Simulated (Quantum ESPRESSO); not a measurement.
# ZnS (F-43m): functionals and potentials for phonons, part 3 of 5

Wanted: the same phonon run on ZnS (F-43m) at several levels.

Quantum ESPRESSO 7.5; DFT LDA, scalar-relativistic, plane waves, PseudoDojo norm-conserving pseudopotentials.

So far, mean static dielectric tensor (ions relaxed, fixed cell): step 6 (zone-centre analysis) 9.02.

The database entry behind the starting cell differs from later determinations by our own check (about 0.1 % short), so it need not match the best structure at ambient conditions.

## 10. Linear response at Γ, PBE, PseudoDojo NC

Level of this step: DFT PBE, scalar-relativistic, plane waves, PseudoDojo norm-conserving pseudopotentials (Quantum ESPRESSO).

It starts from a fresh copy of the ground state of step 9.

The input, ph.in:

```
phonons
&INPUTPH
  prefix = 'x'
  outdir = './tmp'
  fildyn = 'g.dyn'
  tr2_ph = 1.0d-18
  epsil  = .true.
/
0.000000000000 0.000000000000 0.000000000000
```

Launch:

```
OMP_NUM_THREADS=1 mpirun -n 4 ph.x -nk 4 -in ph.in > ph.out
```

The program printed:

```text
[banners, grids, parts of the stress and lines that vanish by symmetry left out]
[banner, memory and clock lines left out]
Program PHONON v.7.5

[...]
Exchange-correlation= PBE
                           (   1   4   3   4   0   0   0)
[...]
kinetic-energy cut-off    =      84.0000  Ry
     charge density cut-off    =     336.0000  Ry
     convergence threshold     =      1.0E-18
[...]
Exchange-correlation= PBE
                           (   1   4   3   4   0   0   0)
[...]
q = (   0.0000000   0.0000000   0.0000000 )
     25 Sym.Ops. (with q -> -q+G )
     G cutoff =  451.0573  (  28475 G-vectors)     FFT grid: ( 45, 45, 45)
     number of k points=    29
[...]
Mode symmetry, T_d (-43m)  point group:
[...]
Dielectric constant
[...]
End of electric fields calculation
          Dielectric constant in cartesian axis
          (       6.089186290      -0.000000000       0.000000000 )
[...]
Ey  (        0.00000        2.03427        0.00000 )
      Ez  (        0.00000       -0.00000        2.03427 )
           atom    2  S     Mean Z*:       -2.04870
      Ex  (       -2.04870       -0.00000       -0.00000 )
      Ey  (        0.00000       -2.04870        0.00000 )
      Ez  (       -0.00000        0.00000       -2.04870 )
          Effective charges Sum: Mean:       -0.01444
[...]
Effective charges (d Force / dE) in cartesian axis with asr applied:
           atom    1  Zn    Mean Z*:        2.04149
[...]
atom    2  S     Mean Z*:       -2.04149
[...]
q = (    0.000000000   0.000000000   0.000000000 )
[...]
freq (    1) =      -0.084784 [THz] =      -2.828090 [cm-1]
     freq (    2) =      -0.084784 [THz] =      -2.828090 [cm-1]
     freq (    3) =      -0.084784 [THz] =      -2.828090 [cm-1]
     freq (    4) =       7.779648 [THz] =     259.501110 [cm-1]
     freq (    5) =       7.779648 [THz] =     259.501110 [cm-1]
     freq (    6) =       7.779648 [THz] =     259.501110 [cm-1]
[...]
Mode symmetry, T_d (-43m)  point group:
     freq (   1-   3) =         -2.8  [cm-1]   --> T_2  G_15 P_4   I+R
     freq (   4-   6) =        259.5  [cm-1]   --> T_2  G_15 P_4   I+R
```

Run time: 5.4 min. Hardware: 4 MPI ranks of Arm Neoverse V1, shared host.

Numbers from this step:

| Item | Value |
| --- | --- |
| miss of the charge sum rule | 0.01443 e |
| largest acoustic frequency at the zone centre before the sum rule | -2.83 cm⁻¹ |
| highest optical zone-centre mode (no LO-TO term) | 259.5 cm⁻¹ |
| lowest optical zone-centre mode | 259.5 cm⁻¹ |
| mean high-frequency dielectric constant | 6.089 |
| largest Born charge in size (third of the trace) | 2.049 e |

Born charge (rows field, columns displacement), before the sum rule (e), principal values of the symmetric part by kind of site:

```csv
atom,atoms with these values,low,middle,high,mean
Zn1,1,2.03,2.03,2.03,2.03
S2,1,-2.05,-2.05,-2.05,-2.05
```

In full for Zn1:

```
2.03 0.00 0.00
0.00 2.03 0.00
0.00 0.00 2.03
```

The acoustic modes at Γ come out as far as 2.8 cm⁻¹ from zero, where they should vanish, a small numerical error; the Born charges miss their sum rule by 0.014 e, which is good.

## 11. Modes with the sum rule, PBE, PseudoDojo NC

The input, dynmat.in:

```
&INPUT
  fildyn = 'g.dyn'
  asr    = 'simple'
  fileig = 'dynmat.eig'
  lperm  = .true.
/
```

Launch:

```
dynmat.x -in dynmat.in > dynmat.out
```

The program printed:

```text
[banners, grids, parts of the stress and lines that vanish by symmetry left out]
[banner, memory and clock lines left out]
Program DYNMAT v.7.5

     Reading Dynamical Matrix from file g.dyn
     ...Force constants read
     ...epsilon and Z* read
     A direction for q was not specified:TO-LO splitting will be absent

     Polarizability (A^3 units)
     multiply by 0.370865 for Clausius-Mossotti correction
        16.372128    0.000000    0.000000
        -0.000000   16.372128   -0.000000
[...]
IR activities are in (D/A)^2/amu units

# mode   [cm-1]    [THz]      IR
    1     -0.00   -0.0000    0.0000
    2     -0.00   -0.0000    0.0000
    3     -0.00   -0.0000    0.0000
    4    259.51    7.7800    4.4698
    5    259.51    7.7800    4.4698
    6    259.51    7.7800    4.4698

Electronic dielectric permittivity tensor (relative, adimensional)
[...]
... with zone-center polar mode contributions
[...]
0.000000    9.590710   -0.000000
         0.000000   -0.000000    9.590710
```

Elapsed: 0.45 s, on 1 thread.

Read from the output:

| Property | Result |
| --- | --- |
| mean static dielectric constant | 9.591 |

Unit eigenvectors of the mass-weighted matrix after the sum rule; no LO-TO term. Modes at Γ, with each element's share of the kinetic energy:

```
mode  frequency (cm⁻¹)  symmetry  Zn %  S %
   1               0.0  acoustic    67   33
   2               0.0  acoustic    67   33
   3               0.0  acoustic    67   33
   4             259.5        T2    33   67
   5             259.5        T2    33   67
   6             259.5        T2    33   67
```

With PBE and PseudoDojo NC the highest optical mode lies at 260 cm⁻¹, -10.9 % from the first level, in a cell 8.8 % larger.

## 12. Check by a frozen phonon, PBE, PseudoDojo NC

The atoms are moved along one mode, by 0.015 Å at most in any Cartesian component, and the restoring forces give its frequency without the response code: a check of the response kernel of this functional.

The input, frozen.in:

```
&CONTROL
  calculation = 'scf'
  prefix      = 'x'
  outdir      = './tmp'
  pseudo_dir  = './pseudo'
  tprnfor     = .true.
/
&SYSTEM
  ibrav       = 0
  nat         = 2
  ntyp        = 2
  ecutwfc     = 84.0
  occupations = 'fixed'
  nbnd        = 15
/
&ELECTRONS
  conv_thr         = 1.0d-11
  mixing_beta      = 0.7
  electron_maxstep = 100
/
ATOMIC_SPECIES
 Zn     65.3800  Zn.upf
 S      32.0600  S.upf
CELL_PARAMETERS angstrom
    -2.724032093    0.000000000    2.724032093
     0.000000000    2.724032093    2.724032093
    -2.724032093    2.724032093    0.000000000
ATOMIC_POSITIONS crystal
 Zn     0.251982502   0.249398424   0.247901627
 S     -0.004043018   0.001227034   0.004279509
K_POINTS automatic
 8 8 8 0 0 0
```

Launch:

```
OMP_NUM_THREADS=1 mpirun -n 4 pw.x -nk 4 -in frozen.in > frozen.out
```

The program printed:

```text
[banner, memory and clock lines left out]
Program PWSCF v.7.5

     G-vector sticks info

     bravais-lattice index     =            0
     lattice parameter (alat)  =       7.2799  a.u.
     unit-cell volume          =     272.8119 (a.u.)^3
     number of atoms/cell      =            2
     number of atomic types    =            2
     number of electrons       =        26.00
     number of Kohn-Sham states=           15
     kinetic-energy cutoff     =      84.0000  Ry
     charge density cutoff     =     336.0000  Ry
     scf convergence threshold =      1.0E-11
     mixing beta               =       0.7000
     number of iterations used =            8  plain     mixing
     Exchange-correlation= PBE
                           (   1   4   3   4   0   0   0)

     celldm(1)=   7.279911  celldm(2)=   0.000000  celldm(3)=   0.000000
     celldm(4)=   0.000000  celldm(5)=   0.000000  celldm(6)=   0.000000

     crystal axes: (cart. coord. in units of alat)
               a(1) = (  -0.707107   0.000000   0.707107 )
               a(2) = (   0.000000   0.707107   0.707107 )
               a(3) = (  -0.707107   0.707107   0.000000 )

     reciprocal axes: (cart. coord. in units 2 pi/alat)
               b(1) = ( -0.707107 -0.707107  0.707107 )
               b(2) = (  0.707107  0.707107  0.707107 )
               b(3) = ( -0.707107  0.707107 -0.707107 )

     PseudoPot. # 1 for Zn read from file:
     ./pseudo/Zn.upf
     Pseudo is Norm-conserving + core correction, Zval = 20.0
     Using radial grid of 1326 points,  6 beta functions with:
                l(1) =   0
                l(2) =   0
                l(3) =   1
                l(4) =   1
                l(5) =   2
                l(6) =   2

     PseudoPot. # 2 for S  read from file:
     ./pseudo/S.upf
     Pseudo is Norm-conserving + core correction, Zval =  6.0
     Using radial grid of 1148 points,  6 beta functions with:
                l(1) =   0
                l(2) =   0
                l(3) =   1
                l(4) =   1
                l(5) =   2
                l(6) =   2

     atomic species   valence    mass     pseudopotential
     Zn               20.00    65.38000     Zn( 1.00)
     S                 6.00    32.06000     S ( 1.00)

     No symmetry found

   Cartesian axes

     site n.     atom                  positions (alat units)
         1        Zn     tau(   1) = (  -0.3534715   0.3516442   0.3545299  )
         2        S      tau(   2) = (  -0.0001672   0.0038937  -0.0019912  )

     number of k points=   260

     Number of k-points >= 100: set verbosity='high' to print them.

     Dense  grid:    28475 G-vectors     FFT dimensions: (  45,  45,  45)

     Initial potential from superposition of free atoms

     starting charge      25.9998, renormalised to      26.0000
     Starting wfcs are   14 randomized atomic wfcs +    1 random wfcs

     per-process dynamical memory:    76.7 Mb

     Self-consistent Calculation

     iteration #  1     ecut=    84.00 Ry     beta= 0.70
     Davidson diagonalization with overlap
     ethr =  1.00E-02,  avg # of iterations =  4.8

     Threshold (ethr) on eigenvalues was too large:
     Diagonalizing with lowered threshold

     Davidson diagonalization with overlap
     ethr =  3.93E-04,  avg # of iterations =  1.6

     total energy              =    -440.17212611 Ry
     estimated scf accuracy    <       0.09943689 Ry

     iteration #  2     ecut=    84.00 Ry     beta= 0.70
     Davidson diagonalization with overlap
     ethr =  3.82E-04,  avg # of iterations =  2.2

     total energy              =    -440.20134927 Ry
     estimated scf accuracy    <       0.04687738 Ry

     iteration #  3     ecut=    84.00 Ry     beta= 0.70
     Davidson diagonalization with overlap
     ethr =  1.80E-04,  avg # of iterations =  2.0

     total energy              =    -440.21101082 Ry
     estimated scf accuracy    <       0.00053933 Ry

     iteration #  4     ecut=    84.00 Ry     beta= 0.70
     Davidson diagonalization with overlap
     ethr =  2.07E-06,  avg # of iterations =  4.7

     total energy              =    -440.21109620 Ry
     estimated scf accuracy    <       0.00004774 Ry

     iteration #  5     ecut=    84.00 Ry     beta= 0.70
     Davidson diagonalization with overlap
     ethr =  1.84E-07,  avg # of iterations =  2.0

     total energy              =    -440.21110132 Ry
     estimated scf accuracy    <       0.00000237 Ry

     iteration #  6     ecut=    84.00 Ry     beta= 0.70
     Davidson diagonalization with overlap
     ethr =  9.10E-09,  avg # of iterations =  2.1

     total energy              =    -440.21110221 Ry
     estimated scf accuracy    <       0.00000012 Ry

     iteration #  7     ecut=    84.00 Ry     beta= 0.70
     Davidson diagonalization with overlap
     ethr =  4.58E-10,  avg # of iterations =  2.4

     total energy              =    -440.21110225 Ry
     estimated scf accuracy    <          6.1E-09 Ry

     iteration #  8     ecut=    84.00 Ry     beta= 0.70
     Davidson diagonalization with overlap
     ethr =  2.33E-11,  avg # of iterations =  3.0

     total energy              =    -440.21110225 Ry
     estimated scf accuracy    <          3.7E-09 Ry

     iteration #  9     ecut=    84.00 Ry     beta= 0.70
     Davidson diagonalization with overlap
     ethr =  1.41E-11,  avg # of iterations =  2.0

     total energy              =    -440.21110225 Ry
     estimated scf accuracy    <          2.2E-11 Ry

     iteration # 10     ecut=    84.00 Ry     beta= 0.70
     Davidson diagonalization with overlap
     ethr =  1.00E-13,  avg # of iterations =  3.2

     End of self-consistent calculation

     Number of k-points >= 100: set verbosity='high' to print the bands.

     highest occupied, lowest unoccupied level (ev):     6.9763    8.9623

!    total energy              =    -440.21110225 Ry
     estimated scf accuracy    <          5.0E-12 Ry

     The total energy is the sum of the following terms:
     one-electron contribution =    -361.89789430 Ry
     hartree contribution      =     185.79071855 Ry
     xc contribution           =     -51.24841324 Ry
     ewald contribution        =    -212.85551326 Ry

     convergence has been achieved in  10 iterations

     Forces acting on atoms (cartesian axes, Ry/au):

     atom    1 type  1   force =     0.00001299    0.00462363   -0.00235550
     atom    2 type  2   force =    -0.00001299   -0.00462363    0.00235550

     Total force =     0.007338     Total SCF correction =     0.000000

     XML data file, charge density, pseudopotentials, collected wavefunctions
```

The job ended after 73 s (4 MPI ranks; 4.8 min of CPU time).

Numbers from this step:

```yaml
gap_on_the_k_mesh: 1.986 eV
frequency_from_the_forces: 259 cm⁻¹
frequency_from_linear_response: 259.5 cm⁻¹
```

The forces give 259.0 cm⁻¹ against 259.5 cm⁻¹ from linear response after the sum rule.

## 13. Relaxation, vdW-DF-cx, GBRV ultrasoft

The potential files change with the level, under the same file names as before; they were made for another functional, which input_dft overrides.

This step: DFT vdW-DF-cx, scalar-relativistic, plane waves, GBRV ultrasoft pseudopotentials (Quantum ESPRESSO 7.5).

The input, relax.in:

```
&CONTROL
  calculation   = 'vc-relax'
  prefix        = 'x'
  outdir        = './tmp'
  pseudo_dir    = './pseudo'
  tprnfor       = .true.
  tstress       = .true.
  forc_conv_thr = 2.0d-05
  etot_conv_thr = 1.0d-07
  nstep         = 40
/
&SYSTEM
  ibrav       = 0
  nat         = 2
  ntyp        = 2
  ecutwfc     = 54
  ecutrho     = 324.0
  input_dft   = 'vdw-df-cx'
  occupations = 'fixed'
  nbnd        = 15
/
&ELECTRONS
  conv_thr         = 1.0d-11
  mixing_beta      = 0.7
  electron_maxstep = 100
/
&IONS
/
&CELL
  press_conv_thr = 0.2
/
ATOMIC_SPECIES
 Zn     65.3800  Zn.upf
 S      32.0600  S.upf
CELL_PARAMETERS angstrom
    -2.648769944    0.000000000    2.648769944
     0.000000000    2.648769944    2.648769944
    -2.648769944    2.648769944    0.000000000
ATOMIC_POSITIONS crystal
 Zn     0.250000000   0.250000000   0.250000000
 S      0.000000000   0.000000000   0.000000000
K_POINTS automatic
 8 8 8 0 0 0
```

Launch:

```
OMP_NUM_THREADS=1 mpirun -n 4 pw.x -nk 4 -in relax.in > relax.out
```

The program printed:

```text
[banners, grids, parts of the stress and lines that vanish by symmetry left out]
[banner, memory and clock lines left out]
Program PWSCF v.7.5

[...]
Exchange-correlation= VDW-DF-CX
                           (   1   4  27   0   1   0   0)
[...]
kinetic-energy cutoff     =      54.0000  Ry
     charge density cutoff     =     324.0000  Ry
     scf convergence threshold =      1.0E-11
[...]
energy convergence thresh.=      1.0E-07
     force convergence thresh. =      2.0E-05
     press convergence thresh. =      2.0E-01
     Exchange-correlation= VDW-DF-CX
                           (   1   4  27   0   1   0   0)
[...]
24 Sym. Ops. (no inversion) found
[...]
number of k points=    29
[...]
End of self-consistent calculation
[...]
highest occupied, lowest unoccupied level (ev):     7.5362    9.7607
[...]
kinetic-energy cutoff     =      54.0000  Ry
     charge density cutoff     =     324.0000  Ry
     scf convergence threshold =      1.0E-13
[...]
press convergence thresh. =      2.0E-01
     Exchange-correlation= VDW-DF-CX
                           (   1   4  27   0   1   0   0)
[...]
24 Sym. Ops. (no inversion) found
[...]
number of k points=    29
[...]
End of self-consistent calculation
[...]
highest occupied, lowest unoccupied level (ev):     6.9696    9.0244
!    total energy              =    -485.29023992 Ry
[...]
convergence has been achieved in  13 iterations
[...]
atom    1 type  1   force =    -0.00000000   -0.00000000   -0.00000000
     atom    2 type  2   force =     0.00000000    0.00000000    0.00000000
     Total force =     0.000000     Total SCF correction =     0.000000
[...]
total   stress  (Ry/bohr**3)                   (kbar)     P=        0.74
[...]
XML data file, charge density, pseudopotentials, collected wavefunctions
```

It took 60 s on 4 MPI ranks.

Step by step:

| step | energy less that of the first step (eV) | largest force (eV/Å) | pressure (GPa) | volume (Å³) |
| --- | --- | --- | --- | --- |
| 1 | 0.0000 | 0.0000 | 3.37 | 37.17 |
| 2 | -0.0103 | 0.0000 | 1.82 | 37.81 |
| 3 | -0.0148 | 0.0000 | 0.24 | 38.52 |
| 4 | -0.0149 | 0.0000 | 0.01 | 38.63 |
| 5 | -0.0149 | 0.0000 | 0.00 | 38.64 |
| 6 | -0.0166 | 0.0000 | 0.07 | 38.64 |

```csv
"conventional cell, symmetrised",before,after,change
a (Å),5.298,5.366,+1.3 %
b (Å),5.298,5.366,+1.3 %
c (Å),5.298,5.366,+1.3 %
volume (Å³/atom),18.58,19.32,+4.0 %
```

The relaxed structure:

```xyz
2
Lattice="-2.6832 0.0000 2.6832 0.0000 2.6832 2.6832 -2.6832 2.6832 0.0000" Properties=species:S:1:pos:R:3 pbc="T T T"
Zn   -1.3416    1.3416    1.3416
S     0.0000    0.0000    0.0000
```

This step gave:

| Property | Result |
| --- | --- |
| volume per atom | 19.32 Å³ |
| pressure | 0.074 GPa |
| gap on the k-mesh | 2.055 eV |

The volume changes by +4.0 % from the cell with which this run began.

## 14. Self-consistent run for the response, vdW-DF-cx, GBRV ultrasoft

The input, scf.in:

```
&CONTROL
  calculation = 'scf'
  prefix      = 'x'
  outdir      = './tmp'
  pseudo_dir  = './pseudo'
  tprnfor     = .true.
  tstress     = .true.
/
&SYSTEM
  ibrav       = 0
  nat         = 2
  ntyp        = 2
  ecutwfc     = 45.0
  ecutrho     = 270.0
  input_dft   = 'vdw-df-cx'
  occupations = 'fixed'
  nbnd        = 15
/
&ELECTRONS
  conv_thr         = 1.0d-12
  mixing_beta      = 0.7
  electron_maxstep = 100
/
ATOMIC_SPECIES
 Zn     65.3800  Zn.upf
 S      32.0600  S.upf
CELL_PARAMETERS angstrom
    -2.683212889    0.000000000    2.683212889
     0.000000000    2.683212889    2.683212889
    -2.683212889    2.683212889    0.000000000
ATOMIC_POSITIONS crystal
 Zn     0.250000000   0.250000000   0.250000000
 S      0.000000000   0.000000000   0.000000000
K_POINTS automatic
 8 8 8 0 0 0
```

Launch:

```
OMP_NUM_THREADS=1 mpirun -n 4 pw.x -nk 4 -in scf.in > scf.out
```

The program printed:

```text
[banners, grids, parts of the stress and lines that vanish by symmetry left out]
[banner, memory and clock lines left out]
Program PWSCF v.7.5

[...]
Exchange-correlation= VDW-DF-CX
                           (   1   4  27   0   1   0   0)
[...]
kinetic-energy cutoff     =      45.0000  Ry
     charge density cutoff     =     270.0000  Ry
     scf convergence threshold =      1.0E-12
[...]
Exchange-correlation= VDW-DF-CX
                           (   1   4  27   0   1   0   0)
[...]
24 Sym. Ops. (no inversion) found
[...]
number of k points=    29
[...]
End of self-consistent calculation
[...]
highest occupied, lowest unoccupied level (ev):     6.9703    9.0242
!    total energy              =    -485.28855835 Ry
[...]
convergence has been achieved in  12 iterations
[...]
atom    1 type  1   force =    -0.00000000    0.00000000   -0.00000000
     atom    2 type  2   force =     0.00000000    0.00000000   -0.00000000
     Total force =     0.000000     Total SCF correction =     0.000000
[...]
total   stress  (Ry/bohr**3)                   (kbar)     P=       -1.61
[...]
XML data file, charge density, pseudopotentials, collected wavefunctions
```

It took 21 s on 4 MPI ranks; 84 s of CPU time.

This step gave:

```yaml
pressure: -0.161 GPa
gap_on_the_k_mesh: 2.054 eV
```

(Continued in part 4 of 5.)

[Host names and launcher messages were left out of these logs when they were recorded.]

[Logs are printed without paths, hosts, clocks, repeated set-up lines and the standing remarks that a program may print on its own settings, such as how far it seeks lower states.]

[Hosts, paths, dates, database ids (printed as entryN), source tags and the programs' standing remarks are cut or masked in the printed files.]
